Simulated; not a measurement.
# TiO2 (Rutile, P4_2/mnm): mode 11 B1u against volume, fitted and tested on a withheld row

System: TiO2 (Rutile, P4_2/mnm), 4 O and 2 Ti in the cell. From the study “TiO2 (Rutile, P4_2/mnm): zone-centre modes under pressure”.

Method: DFT LDA, scalar-relativistic, plane waves, PAW; PAW set soft_1. Settings shared by all rows: cutoff 420 eV. These are harmonic frequencies at zero temperature: anharmonic shifts, linewidths and thermal expansion are left out. The PAW files were made for PBE; the program adapts parts of them to the functional of the run, but their partial waves stay those of PBE, an approximation that was not tested in this session. Only the zone centre was solved, so an instability at another wavevector cannot show here.

Without the LO-TO term; each mode is tracked from rest by its pattern, and modes that stay within 0.3 cm⁻¹ of each other stand once; the 10 lowest of 11 levels; imaginary frequencies occur in the series; shape and atoms are relaxed in each cell where symmetry leaves them free.

The table, with one value held back:

| volume (Å³/atom) | mode 11 B1u (cm⁻¹) |
| --- | --- |
| 9.0557 | 513.2 |
| 9.2569 | 485.7 |
| 9.4581 | 459.6 |
| 9.6594 | 434.9 |
| 9.8606 | 411.7 |
| 9.9612 | ? |
| 10.062 | 390.2 |
| 10.263 | 370.6 |
| 10.464 | 352.8 |
| 10.666 | 337.0 |

**Question.** What mode 11 B1u should the row at volume = 9.9612 Å³/atom hold? Fit a suitable law to the other rows.

**Law.** A mode obeys ln ω = const − γ ln V where its Grüneisen parameter γ is constant; over this range γ drifts, so a cubic in u = ln(V/9.9612) is fitted. In symbols, ln ω = c0 + c1 u + c2 u² + c3 u³, with mode 11 B1u in cm⁻¹.

**Fit.** Least squares on 9 rows gives c0 = 5.9932, c1 = -2.6469, c2 = 0.72707 and c3 = 13.3397.

| volume (Å³/atom) | ln ω | computed | fit | computed − fit |
| --- | --- | --- | --- | --- |
| 9.0557 | 6.2407 | 513.2 | 513.12 | 0.08 |
| 9.2569 | 6.1856 | 485.7 | 485.87 | -0.17 |
| 9.4581 | 6.1304 | 459.6 | 459.65 | -0.05 |
| 9.6594 | 6.0751 | 434.9 | 434.82 | 0.08 |
| 9.8606 | 6.0203 | 411.7 | 411.63 | 0.07 |
| 10.062 | 5.9667 | 390.2 | 390.19 | 0.01 |
| 10.263 | 5.9151 | 370.6 | 370.63 | -0.03 |
| 10.464 | 5.8659 | 352.8 | 352.91 | -0.11 |
| 10.666 | 5.8201 | 337.0 | 336.94 | 0.06 |

At u = 0 the slope gives γ = −c1 = 2.65, and γ changes by −2 c2 = -1.45 per unit of ln V.

**Prediction.** At volume = 9.9612 Å³/atom, the fit gives ln ω = 5.9932, so the law predicts 400.69 cm⁻¹. The computed value is 400.8 cm⁻¹, 0.11 above the prediction (under 0.1 % of it). The row lies between fitted rows, so this is an interpolation.

Measured cost of this study's runs, whether or not they are used above (LDA, TiO2, 6 atoms, cutoff 420 eV), all on 8 threads of Arm Neoverse N1, shared host:

| run | k-mesh | runs | wall time |
| --- | --- | --- | --- |
| cell relaxation | 6×6×10 | 1 | 13 s |
| cell relaxation | 8×8×12 | 10 | 5.9 to 24 s each |
| DFPT phonons and Raman tensors | 8×8×12 | 1 | 8.2 min |
| DFPT phonons | 8×8×12 | 9 | 2.4 to 2.7 min each |

[Hosts, paths, dates, database ids (printed as entryN), source tags and the programs' standing remarks are cut or masked in the printed files.]
